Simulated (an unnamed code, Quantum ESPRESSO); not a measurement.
**MnI2: the Hubbard U worked by hand**

What arithmetic lies between the response of the shell of MnI2 and its U?

Calculated with the unnamed code; PBE, U by linear response; plane waves, U on orthogonalised atomic orbitals unless named otherwise, collinear spin, no spin–orbit coupling.

The database entry behind the starting cell has ideal inner coordinates that were not refined, so it need not match the best structure at ambient conditions.

## 1. The starting structure

It takes space group P-3m1 (No. 164, trigonal). The conventional cell has a = 4.160 Å, b = 4.160 Å, c = 6.820 Å, α = 90.00°, β = 90.00°, γ = 120.00°. Nearest to Mn lie 6 I at 2.95 Å. Nearest to I lie 3 Mn at 2.95 Å. Farther neighbours and most contacts between anions are not listed.

## 2. The response run

Contents of input.yaml:

```yaml
crystal:
  lattice:
    - [4.16, 0.0, 0.0]
    - [-2.08, 3.60266568, 0.0]
    - [0.0, 0.0, 6.82]
  atoms:
    - { symbol: Mn, position: [0.0, 0.0, 0.0], spin: 5.1 }
    - { symbol: I, position: [0.333333333, 0.666666667, 0.25] }
    - { symbol: I, position: [0.666666667, 0.333333333, 0.75] }
magnetization:
  spin_polarized: true
kpoints:
  mp_grid: { grid: [6, 6, 3] }
hamiltonian:
  xc: pbe
  hubbard:
    sites: [{ species: Mn, l: d, u_eff: linear-response }]
    projectors: ortho-atomic
    lr: { qmesh: [2, 2, 1] }
  pseudopotentials: { kind: nc, accuracy: standard }
scf:
  occupations: { method: fermi_dirac, width: 0.05 }
output:
  eigenvalues: true
basis:
  ecutwfc: 1142.88
```

On the command line:

```bash
$ dft run input.yaml --threads 4 --pin off --max-ram 8192MiB --backend cpu --events-out ev --progress --plain --runs-dir out
```

Numbers of over 12 decimals in the logs are rounded to 6 here.

The program printed:

```text
Warning: basis.ecutwfc = 1142.88 eV is below the records' recommended 1306.14654 eV, and the density's cutoff is lower with it unless basis.ecutrho_ratio is high enough to keep the records' density cutoff: compare with a run at a higher cutoff
Engine: dft, x86_64-unknown-linux-gnu
Pseudopotentials: kind: nc
[...]
k-point 0 ↑: bands = [... 11 lower, 0.9950, 4.1395, 4.1395, 4.2113, 4.4656, 4.4656, 7.5842, 8.9361, ... 3 higher]
  k-point 1 ↑: bands = [... 11 lower, 1.4366, 3.1172, 4.0325, 4.0325, 4.5916, 4.5916, 8.5078, 9.0248, ... 3 higher]
  k-point 2 ↑: bands = [... 11 lower, 1.0416, 3.0027, 3.6113, 3.7132, 4.3444, 4.5389, 8.4786, 9.6427, ... 3 higher]
  k-point 16 ↓: bands = [... 11 lower, 3.3149, 7.9120, 8.0175, 8.0175, 8.2192, 8.2192, 9.5143, 10.7460, ... 3 higher]
Occupation matrices written to <dir>
[key lines of the parts left out:]
SCF converged after 11 iterations
Magnetization: 5.0000 μB (17.0000 up, 12.0000 down)
Free energy (F): -3668.847148 eV
Fermi energy:    5.943507 eV
```

Run time: 54 s. Hardware: 4 threads of AMD EPYC 7R43, shared host; peak memory 1.5 GiB; 3.4 min of CPU time.

The cell holds one Mn shell, so at each wavevector the bare response χ₀ and the screened one χ are single numbers (electrons per eV of shift):

| q (fractions) | weight | χ₀ | χ |
| --- | --- | --- | --- |
| 0 0 0 | 0.25 | -0.1565 | -0.1032 |
| 0 -0.5 0 | 0.75 | -0.1641 | -0.1031 |

## 3. U from the wavevectors

In the supercell that the mesh stands for, the matrices χ₀ and χ are diagonal in q. The on-site element of χ₀⁻¹ − χ⁻¹ is then the weighted mean of 1/χ₀(q) − 1/χ(q):

| q | 1/χ₀ | 1/χ | difference (eV) | × weight |
| --- | --- | --- | --- | --- |
| 0 0 0 | -6.390 | -9.690 | 3.300 | 0.825 |
| 0 -0.5 0 | -6.094 | -9.699 | 3.605 | 2.704 |

The sum is U = 3.53 eV.

## 4. Summary of results

```json
{"U by hand": "3.53 eV", "the program's plain matrix element": "3.53 eV", "the U that it reports": "3.53 eV"}
```

In words: The hand sum gives 3.53 eV against the program's plain element of 3.53 eV. The point q = 0 alone, where all images are shifted together, would give 3.30 eV. Inverting the averaged responses instead, 1/⟨χ₀⟩ − 1/⟨χ⟩ = 3.53 eV, leaves out how a shift on one site moves its neighbours. U belongs to the state on which the response was measured and to the projectors (ortho-atomic); the state printed in the log is the closing SCF at the computed U.

[Logs and program files are shortened in this print: banners, set-up blocks, solver, clock and traceback lines can be left out without a mark of their own.]

[Logs are printed without paths, hosts, clocks, repeated set-up lines and the standing remarks that a program may print on its own settings, such as how far it seeks lower states.]

[Hosts, paths, dates, database ids (printed as entryN), source tags and the programs' standing remarks are cut or masked in the printed files.]

[Where a cell is said to come from a database of computed structures, the database is the Materials Project.]

[This study's Quantum ESPRESSO runs used version 7.5.]
